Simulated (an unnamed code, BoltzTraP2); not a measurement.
## MnI2: deformation potentials from strained cells

What does a small strain do to the gap and valleys of MnI2?

Calculated with the unnamed code; DFT PBEsol, scalar-relativistic, plane waves, PAW.

The database entry behind the starting cell has ideal inner coordinates that were not refined, so it need not match the best structure at ambient conditions.

## Step 1: The starting structure

Symmetry: P-3m1, No. 164, trigonal system. Conventional cell: a = 4.160 Å, b = 4.160 Å, c = 6.820 Å, α = 90.00°, β = 90.00°, γ = 120.00°. Nearest to Mn lie 6 I at 2.95 Å. Nearest to I lie 3 Mn at 2.95 Å. Farther neighbours and most contacts between anions are not listed.

## Step 2: Run at the given cell

The cell keeps its given size, so that the results do not carry the functional's error in volume. The ions relax in it.

Input file input.yaml:

```yaml
crystal:
  lattice:
    - [4.16, 0.0, 0.0]
    - [-2.08, 3.602666, 0.0]
    - [0.0, 0.0, 6.82]
  atoms:
    - { symbol: Mn, position: [0.0, 0.0, 0.0], spin: 4.93 }
    - { symbol: I, position: [0.333333, 0.666667, 0.25] }
    - { symbol: I, position: [0.666667, 0.333333, 0.75] }
kpoints:
  mp_grid: { grid: [9, 9, 4] }
hamiltonian:
  xc: pbesol
scf:
  occupations: { method: gaussian, width: 0.02 }
output:
  forces: true
  stress: true
  eigenvalues: true
  populations: true
  write_density: true
  write_potential: true
  elf: true
  volumetric_format: npy
magnetization:
  spin_polarized: true
relax:
  adjacent_minimum: "off"
  f_tol: 0.001
  max_steps: 60
```

On the command line:

```sh
dft run input.yaml --threads 2 --pin off --max-ram 5120MiB --backend cpu --events-out ev --progress --plain --runs-dir out
```

Numbers of over 12 decimals in the logs are rounded to 6 here.

What it wrote:

```text
[...]
atoms:
    - { symbol: Mn, position: [0, 0, 0.0] }
    - { symbol: I, position: [0.333333, 0.666667, 0.234277] }
    - { symbol: I, position: [0.666667, 0.333333, 0.765723] }
--- Löwdin populations: 3 sites ---
  site symbol       q [e]    m [muB]
     0     Mn     14.0394     4.5943
     1      I     17.3797     0.1819
     2      I     17.3797     0.1819
  spilling = 0.004105 (of n_electrons = 49.000000)
[key lines of the parts left out:]
SCF converged after 6 iterations
Magnetization: 5.0000 μB (27.0000 up, 22.0000 down)
Free energy (F): -18734.334703 eV
Fermi energy:    7.018278 eV
P = ⅓ Tr σ = -0.8940 GPa (-8.940 kbar)
```

Wall time 13 s (2 threads of AMD EPYC 9R45, shared host); peak memory 0.62 GiB.

Step by step:

| step | energy less that of the first step (eV) | largest force component (eV/Å) |
| --- | --- | --- |
| 1 | 0.0000 | 0.5328 |
| 2 | -0.0313 | 0.3937 |
| 3 | -0.0579 | 0.0534 |
| 4 | -0.0584 | 0.0038 |
| 5 | -0.0585 | 0.0004 |

Forces are held to the 12 operations that the run works with; a distortion that breaks them can't arise in this run.

The atoms that moved most (Å):

| atom | dx | dy | dz | length |
| --- | --- | --- | --- | --- |
| I2 | 0.000 | 0.000 | -0.107 | 0.107 |
| I3 | 0.000 | 0.000 | 0.107 | 0.107 |

The relaxed structure:

```xyz
3
Lattice="4.1600 0.0000 0.0000 -2.0800 3.6027 0.0000 0.0000 0.0000 6.8200" Properties=species:S:1:pos:R:3 pbc="T T T"
Mn    0.0000    0.0000    0.0000
I     0.0000    2.4018    1.5978
I     2.0800    1.2009    5.2222
```

This step gave:

```
free energy                         : -18734.3347 eV
magnetization                       : 5.000 μB
absolute magnetization              : 5.000 μB
site moments                        : 4.432, 0.1045, 0.1045 μB
pressure                            : -0.8940 GPa
energy per atom                     : -6244.7782 eV
volume per atom                     : 34.07 Å³
gap by spin                         : 2.657, 1.805 eV
VBM k                               : 0, 0, -0.5
CBM k                               : 0, 0.4444, 0
gap on the ground-state mesh        : 1.046 eV
direct gap on the ground-state mesh : 1.159 eV
```

The relaxation ends 19 meV an atom lower, with a largest force component of 3.8e-4 eV/Å.

## Step 3: Curvature at the band edges

The curvature is taken from levels at small steps around each extremum, in 13 directions and at two step lengths.

Input file input.yaml:

```yaml
crystal:
  lattice:
    - [4.1600001849, 0.0, 0.0]
    - [-2.0800000925, 3.6026658399, 0.0]
    - [0.0, 0.0, 6.82]
  atoms:
    - { symbol: Mn, position: [0.0, 0.0, 0.0], spin: 4.88 }
    - { symbol: I, position: [0.3333333333, 0.6666666667, 0.2342770338], spin: 0.11 }
    - { symbol: I, position: [0.6666666667, 0.3333333333, 0.7657229662], spin: 0.11 }
kpoints:
  mp_grid: { grid: [9, 9, 4] }
hamiltonian:
  xc: pbesol
scf:
  occupations: { method: gaussian, width: 0.01 }
  n_extra_bands: 9
output:
  eigenvalues: true
  populations: true
  eigenstates:
    kpoints:
      - [0.0, -0.5, 0.0]
      - [0.005296677, -0.502648338, 0.0]
      - [0.0, -0.495412943, 0.0]
      - [0.0, -0.5, 0.008683494]
      - [0.003745316, -0.498629119, 0.0]
      - [0.003745316, -0.505116197, 0.0]
      - [0.003745316, -0.501872658, 0.006140157]
      - [0.003745316, -0.501872658, -0.006140157]
      [... 257 more points cut here ...]
magnetization:
  spin_polarized: true
checkpoint:
  read: start.run
  write: ck
  compress: false
  write_wavefunctions: false
  write_every: 100000
```

What it wrote:

```text
[...]
k-point 2 ↑: bands = [... 21 lower, 4.2098, 4.3087, 5.3178, 5.3178, 6.4957, 6.4957, 10.2932, 10.3361, ... 5 higher]
  k-point 42 ↓: bands = [... 21 lower, 4.7147, 7.9912, 8.1700, 8.1700, 8.8447, 8.8447, 11.6361, 12.0593, ... 5 higher]
--- Löwdin populations: 3 sites ---
  site symbol       q [e]    m [muB]
     0     Mn     14.0394     4.5943
     1      I     17.3797     0.1819
     2      I     17.3797     0.1819
  spilling = 0.004105 (of n_electrons = 49.000000)
[key lines of the parts left out:]
SCF converged after 3 iterations
Magnetization: 5.0000 μB (27.0000 up, 22.0000 down)
Free energy (F): -18734.334710 eV
Fermi energy:    7.018428 eV
```

Run time: 9.5 s. Hardware: 2 threads; peak memory 1 GiB.

This step gave:

```yaml
gap: 1.036 eV
least_direct_gap_at_the_extrema: 1.149 eV
```

Principal masses from central differences at 0.008 and 0.03 1/Å; none where several bands meet, where no mass tensor could be fitted or where the gap at the point is too small for a parabola. Band extrema:

| band | point | k1 | k2 | k3 | valleys in the zone | degeneracy | E - E_VBM (eV) | direct gap there (eV) | m1 (m_e) | m2 (m_e) | m3 (m_e) | DOS mass of one valley (m_e) | conductivity mass (m_e) | non-parabolicity (1/eV) |
| --- | --- | --- | --- | --- | --- | --- | --- | --- | --- | --- | --- | --- | --- | --- |
| conduction | M | 0 | -0.5 | 0 | 3 | 1 | 1.036 | 1.149 | 0.457 | 3.77 | 21.3 | 3.32 | 1.2 | - |
| conduction | L | 0 | -0.5 | -0.5 | 3 | 1 | 1.044 | 1.374 | - | - | - | - | - | - |
| conduction | A | 0 | 0 | -0.5 | 1 | 2 | 1.296 | 1.296 | - | - | - | - | - | - |
| valence | A | 0 | 0 | -0.5 | 1 | 2 | 0 | 1.296 | - | - | - | - | - | - |
| valence | M | 0 | -0.5 | 0 | 3 | 1 | -0.1124 | 1.149 | - | - | - | - | - | - |

The refined gap is 1.036 eV, 9 meV under the value on the ground-state mesh, which misses an extremum. Spin–orbit coupling is left out, and with these heavy atoms it can move the edges and change the masses.

## Step 4: Strained cell: uniform, +0.5 %

Uniform scaling of the cell gives the volume potentials and the stiffness against it.

The cell differs from the one that the last finished run ended in (a 4.160 → 4.181 Å, b 4.160 → 4.181 Å, c 6.820 → 6.854 Å).

Input file input.yaml:

```yaml
crystal:
  lattice:
    - [4.1808001858, 0.0, 0.0]
    - [-2.0904000929, 3.6206791691, 0.0]
    - [0.0, 0.0, 6.8541]
  atoms:
    - { symbol: Mn, position: [0.0, 0.0, 0.0], spin: 4.88 }
    - { symbol: I, position: [0.3333333333, 0.6666666667, 0.2342770338], spin: 0.11 }
    - { symbol: I, position: [0.6666666667, 0.3333333333, 0.7657229662], spin: 0.11 }
kpoints:
  mp_grid: { grid: [6, 6, 4] }
hamiltonian:
  xc: pbesol
scf:
  occupations: { method: gaussian, width: 0.01 }
  n_extra_bands: 7
output:
  forces: true
  stress: true
  eigenvalues: true
  populations: true
  eigenstates:
    kpoints:
      - [0.5, 0.5, 0.0]
      - [0.0, 0.5, 0.0]
      - [0.5, 0.0, 0.0]
      - [0.5, 0.5, 0.5]
      - [0.0, 0.5, 0.5]
      - [0.5, 0.0, 0.5]
      - [0.0, 0.0, 0.5]
      - [0.0, 0.0, 0.5]
  write_potential: true
  volumetric_format: npy
magnetization:
  spin_polarized: true
relax:
  adjacent_minimum: "off"
  f_tol: 0.002
  max_steps: 30
```

What it wrote:

```text
[...]
atoms:
    - { symbol: Mn, position: [0, 0, 0.0] }
    - { symbol: I, position: [0.333333, 0.666667, 0.232100] }
    - { symbol: I, position: [0.666667, 0.333333, 0.767900] }
--- Löwdin populations: 3 sites ---
  site symbol       q [e]    m [muB]
     0     Mn     14.0355     4.6001
     1      I     17.3826     0.1793
     2      I     17.3826     0.1793
  spilling = 0.004068 (of n_electrons = 49.000000)
[key lines of the parts left out:]
SCF converged after 5 iterations
Magnetization: 5.0000 μB (27.0000 up, 22.0000 down)
Free energy (F): -18734.323730 eV
Fermi energy:    6.823889 eV
P = ⅓ Tr σ = -1.0826 GPa (-10.826 kbar)
```

The job ended after 6.3 s (2 threads; peak memory 0.54 GiB).

Step by step:

| step | energy less that of the first step (eV) | largest force component (eV/Å) |
| --- | --- | --- |
| 1 | 0.0000 | 0.0787 |
| 2 | -0.0004 | 0.0671 |
| 3 | -0.0012 | 0.0015 |
| 4 | -0.0012 | 0.0014 |

The run keeps the 12 symmetry operations that it works with, so distortions that break them were not tested.

The atoms that moved most (Å):

| atom | dx | dy | dz | length |
| --- | --- | --- | --- | --- |
| I3 | 0.000 | 0.000 | 0.015 | 0.015 |
| I2 | 0.000 | 0.000 | -0.015 | 0.015 |

The relaxed structure:

```cif
data_structure
_symmetry_space_group_name_H-M 'P 1'
_symmetry_Int_Tables_number 1
_cell_length_a 4.1808
_cell_length_b 4.1808
_cell_length_c 6.8541
_cell_angle_alpha 90.000
_cell_angle_beta 90.000
_cell_angle_gamma 120.000
_cell_volume 103.75
loop_
_atom_site_label
_atom_site_type_symbol
_atom_site_fract_x
_atom_site_fract_y
_atom_site_fract_z
_atom_site_occupancy
Mn1 Mn 0.00000 0.00000 0.00000 1
I2 I 0.33333 0.66667 0.23210 1
I3 I 0.66667 0.33333 0.76790 1
```

From the run's Fermi level; bands 1 to 49 are filled; both spin channels merged, filled and empty levels each in order. Levels at the listed points:

| k1 | k2 | k3 | band 47 (eV) | band 48 (eV) | band 49 (eV) | band 50 (eV) | band 51 (eV) | band 52 (eV) |
| --- | --- | --- | --- | --- | --- | --- | --- | --- |
| 0.5 | 0.5 | 0 | -2.427 | -1.045 | -0.644 | 0.5401 | 1.142 | 1.154 |
| 0 | 0.5 | 0 | -2.427 | -1.045 | -0.644 | 0.5401 | 1.142 | 1.154 |
| 0.5 | 0 | 0 | -2.427 | -1.045 | -0.644 | 0.5401 | 1.142 | 1.154 |
| 0.5 | 0.5 | 0.5 | -2.377 | -0.8968 | -0.8453 | 0.5483 | 1.149 | 1.155 |
| 0 | 0.5 | 0.5 | -2.377 | -0.8968 | -0.8453 | 0.5483 | 1.149 | 1.155 |
| 0.5 | 0 | 0.5 | -2.377 | -0.8968 | -0.8453 | 0.5483 | 1.149 | 1.155 |
| 0 | 0 | 0.5 | -1.547 | -0.54 | -0.54 | 0.7853 | 0.7853 | 0.9688 |
| 0 | 0 | 0.5 | -1.547 | -0.54 | -0.54 | 0.7853 | 0.7853 | 0.9688 |

The pressure is -1.08 GPa.

First to last step the energy falls by 0.001 eV; the largest move, 0.015 Å, is that of I3 and 1 other atom alike.

## Step 5: Strained cell: uniform, -0.5 %

The same strain reversed: the difference of the two runs gives the linear term.

The cell differs from the one that the last finished run ended in (a 4.181 → 4.139 Å, b 4.181 → 4.139 Å, c 6.854 → 6.786 Å).

Edit input.yaml of step 4 so:

```diff
@@ -2,5 +2,5 @@
   lattice:
-    - [4.1808001858, 0.0, 0.0]
-    - [-2.0904000929, 3.6206791691, 0.0]
-    - [0.0, 0.0, 6.8541]
+    - [4.139200184, 0.0, 0.0]
+    - [-2.069600092, 3.5846525107, 0.0]
+    - [0.0, 0.0, 6.7859]
   atoms:
```

What it wrote:

```text
[...]
Crystal: 3 atoms, lattice volume = 100.686 Å³
Basis set: ecut = 420 eV, 1967 PW (Γ), exchange–correlation on 60×60×96 points (8 copies of the dense FFT grid, shifted against one another)
Bands: 32, of which v1, the nominal top of the filled ones, is band 25 counted from 1 (24 counted from 0)
[...]
atoms:
    - { symbol: Mn, position: [0, 0, 0.0] }
    - { symbol: I, position: [0.333333, 0.666667, 0.236545] }
    - { symbol: I, position: [0.666667, 0.333333, 0.763455] }
--- Löwdin populations: 3 sites ---
  site symbol       q [e]    m [muB]
     0     Mn     14.0426     4.5895
     1      I     17.3775     0.1843
     2      I     17.3775     0.1843
  spilling = 0.004129 (of n_electrons = 49.000000)
[key lines of the parts left out:]
SCF converged after 5 iterations
Magnetization: 5.0000 μB (27.0000 up, 22.0000 down)
Free energy (F): -18734.340582 eV
Fermi energy:    7.206947 eV
P = ⅓ Tr σ = -0.6713 GPa (-6.713 kbar)
```

Elapsed: 6 s, on 2 threads; peak memory 0.54 GiB.

Relaxation path:

| step | energy less that of the first step (eV) | largest force component (eV/Å) |
| --- | --- | --- |
| 1 | 0.0000 | 0.0834 |
| 2 | -0.0001 | 0.0783 |
| 3 | -0.0013 | 0.0015 |
| 4 | -0.0013 | 0.0016 |

Forces are held to the 12 operations that the run works with; a distortion that breaks them can't arise in this run.

The atoms that moved most (Å):

| atom | dx | dy | dz | length |
| --- | --- | --- | --- | --- |
| I3 | 0.000 | 0.000 | -0.015 | 0.015 |
| I2 | 0.000 | 0.000 | 0.015 | 0.015 |

Final coordinates:

```
Mn I
1.0
     4.13920    0.00000    0.00000
    -2.06960    3.58465    0.00000
     0.00000    0.00000    6.78590
Mn I
1 2
Direct
  0.00000 0.00000 0.00000
  0.33333 0.66667 0.23654
  0.66667 0.33333 0.76346
```

From the run's Fermi level; bands 1 to 49 are filled; both spin channels merged, filled and empty levels each in order. Levels at the listed points:

| k1 | k2 | k3 | band 47 (eV) | band 48 (eV) | band 49 (eV) | band 50 (eV) | band 51 (eV) | band 52 (eV) |
| --- | --- | --- | --- | --- | --- | --- | --- | --- |
| 0.5 | 0.5 | 0 | -2.445 | -1.06 | -0.6161 | 0.4951 | 1.159 | 1.16 |
| 0 | 0.5 | 0 | -2.445 | -1.06 | -0.6161 | 0.4951 | 1.159 | 1.16 |
| 0.5 | 0 | 0 | -2.445 | -1.06 | -0.6161 | 0.4951 | 1.159 | 1.16 |
| 0.5 | 0.5 | 0.5 | -2.413 | -0.8773 | -0.8527 | 0.5024 | 1.153 | 1.173 |
| 0 | 0.5 | 0.5 | -2.413 | -0.8773 | -0.8527 | 0.5024 | 1.153 | 1.173 |
| 0.5 | 0 | 0.5 | -2.413 | -0.8773 | -0.8527 | 0.5024 | 1.153 | 1.173 |
| 0 | 0 | 0.5 | -1.53 | -0.4951 | -0.4951 | 0.7699 | 0.7699 | 0.9499 |
| 0 | 0 | 0.5 | -1.53 | -0.4951 | -0.4951 | 0.7699 | 0.7699 | 0.9499 |

The pressure is -0.67 GPa.

## Step 6: Strained cell: along x, +0.5 %

A stretch along x gives the potentials and stresses for that axis.

The cell differs from the one that the last finished run ended in (a 4.139 → 4.181 Å, b 4.139 → 4.165 Å, c 6.786 → 6.820 Å).

Edit input.yaml of step 5 so:

```diff
@@ -2,5 +2,5 @@
   lattice:
-    - [4.139200184, 0.0, 0.0]
-    - [-2.069600092, 3.5846525107, 0.0]
-    - [0.0, 0.0, 6.7859]
+    - [4.1808001858, 0.0, 0.0]
+    - [-2.0904000929, 3.6026658399, 0.0]
+    - [0.0, 0.0, 6.82]
   atoms:
```

What it wrote:

```text
[...]
Crystal: 3 atoms, lattice volume = 102.723 Å³
Basis set: ecut = 420 eV, 1981 PW (Γ), exchange–correlation on 60×60×96 points (8 copies of the dense FFT grid, shifted against one another)
Bands: 32, of which v1, the nominal top of the filled ones, is band 25 counted from 1 (24 counted from 0)
Symmetry: 4 space group operations
[...]
atoms:
    - { symbol: Mn, position: [0.0, 0.0, 0.0] }
    - { symbol: I, position: [0.333329, 0.666658, 0.233712] }
    - { symbol: I, position: [0.666671, 0.333342, 0.766288] }
--- Löwdin populations: 3 sites ---
  site symbol       q [e]    m [muB]
     0     Mn     14.0375     4.5972
     1      I     17.3812     0.1807
     2      I     17.3812     0.1807
  spilling = 0.004085 (of n_electrons = 49.000000)
[key lines of the parts left out:]
SCF converged after 3 iterations
Magnetization: 5.0000 μB (27.0000 up, 22.0000 down)
Free energy (F): -18734.328683 eV
Fermi energy:    6.952313 eV
P = ⅓ Tr σ = -0.9729 GPa (-9.729 kbar)
```

The job ended after 11 s (2 threads; peak memory 0.59 GiB).

No atom moved by 0.005 Å in the relaxation.

From the run's Fermi level; bands 1 to 49 are filled; both spin channels merged, filled and empty levels each in order. Levels at the listed points:

| k1 | k2 | k3 | band 47 (eV) | band 48 (eV) | band 49 (eV) | band 50 (eV) | band 51 (eV) | band 52 (eV) |
| --- | --- | --- | --- | --- | --- | --- | --- | --- |
| 0.5 | 0.5 | 0 | -2.428 | -1.058 | -0.632 | 0.5239 | 1.139 | 1.153 |
| 0 | 0.5 | 0 | -2.448 | -1.048 | -0.6507 | 0.5251 | 1.143 | 1.152 |
| 0.5 | 0 | 0 | -2.428 | -1.058 | -0.632 | 0.5239 | 1.139 | 1.153 |
| 0.5 | 0.5 | 0.5 | -2.386 | -0.8987 | -0.8463 | 0.5318 | 1.143 | 1.156 |
| 0 | 0.5 | 0.5 | -2.38 | -0.8892 | -0.8665 | 0.5361 | 1.146 | 1.157 |
| 0.5 | 0 | 0.5 | -2.386 | -0.8987 | -0.8463 | 0.5318 | 1.143 | 1.156 |
| 0 | 0 | 0.5 | -1.54 | -0.5395 | -0.5238 | 0.7719 | 0.7823 | 0.9602 |
| 0 | 0 | 0.5 | -1.54 | -0.5395 | -0.5238 | 0.7719 | 0.7823 | 0.9602 |

## Step 7: Strained cell: along x, -0.5 %

The opposite sign, so that central differences cancel the even orders.

The cell differs from the one that the last finished run ended in (a 4.181 → 4.139 Å, b 4.165 → 4.155 Å, γ 120.1 → 119.9°).

Edit input.yaml of step 6 so:

```diff
@@ -2,4 +2,4 @@
   lattice:
-    - [4.1808001858, 0.0, 0.0]
-    - [-2.0904000929, 3.6026658399, 0.0]
+    - [4.139200184, 0.0, 0.0]
+    - [-2.069600092, 3.6026658399, 0.0]
     - [0.0, 0.0, 6.82]
```

What it wrote:

```text
[...]
Crystal: 3 atoms, lattice volume = 101.701 Å³
Basis set: ecut = 420 eV, 1969 PW (Γ), exchange–correlation on 60×60×96 points (8 copies of the dense FFT grid, shifted against one another)
Bands: 32, of which v1, the nominal top of the filled ones, is band 25 counted from 1 (24 counted from 0)
Symmetry: 4 space group operations
[...]
atoms:
    - { symbol: Mn, position: [0, 0.0, 0.0] }
    - { symbol: I, position: [0.333326, 0.666652, 0.234872] }
    - { symbol: I, position: [0.666674, 0.333348, 0.765128] }
--- Löwdin populations: 3 sites ---
  site symbol       q [e]    m [muB]
     0     Mn     14.0407     4.5923
     1      I     17.3789     0.1830
     2      I     17.3789     0.1830
  spilling = 0.004111 (of n_electrons = 49.000000)
[key lines of the parts left out:]
SCF converged after 3 iterations
Magnetization: 5.0000 μB (27.0000 up, 22.0000 down)
Free energy (F): -18734.337053 eV
Fermi energy:    7.082969 eV
P = ⅓ Tr σ = -0.7889 GPa (-7.889 kbar)
```

It took 11 s on 2 threads; peak memory 0.61 GiB.

No atom moved by 0.005 Å in the relaxation.

From the run's Fermi level; bands 1 to 49 are filled; both spin channels merged, filled and empty levels each in order. Levels at the listed points:

| k1 | k2 | k3 | band 47 (eV) | band 48 (eV) | band 49 (eV) | band 50 (eV) | band 51 (eV) | band 52 (eV) |
| --- | --- | --- | --- | --- | --- | --- | --- | --- |
| 0.5 | 0.5 | 0 | -2.452 | -1.053 | -0.6358 | 0.5044 | 1.149 | 1.159 |
| 0 | 0.5 | 0 | -2.432 | -1.063 | -0.617 | 0.5032 | 1.15 | 1.154 |
| 0.5 | 0 | 0 | -2.452 | -1.053 | -0.6358 | 0.5044 | 1.149 | 1.159 |
| 0.5 | 0.5 | 0.5 | -2.412 | -0.8851 | -0.8557 | 0.512 | 1.148 | 1.168 |
| 0 | 0.5 | 0.5 | -2.419 | -0.8929 | -0.8375 | 0.5076 | 1.148 | 1.163 |
| 0.5 | 0 | 0.5 | -2.412 | -0.8851 | -0.8557 | 0.512 | 1.148 | 1.168 |
| 0 | 0 | 0.5 | -1.526 | -0.5194 | -0.5032 | 0.7652 | 0.776 | 0.9514 |
| 0 | 0 | 0.5 | -1.526 | -0.5194 | -0.5032 | 0.7652 | 0.776 | 0.9514 |

(Part 1 of 2 ends here.)

[Launcher and loader lines and one remark on files are left out of these logs.]

[Logs are printed without paths, hosts, clocks, repeated set-up lines and the standing remarks that a program may print on its own settings, such as how far it seeks lower states.]

[Hosts, paths, dates, database ids (printed as entryN), source tags and the programs' standing remarks are cut or masked in the printed files.]
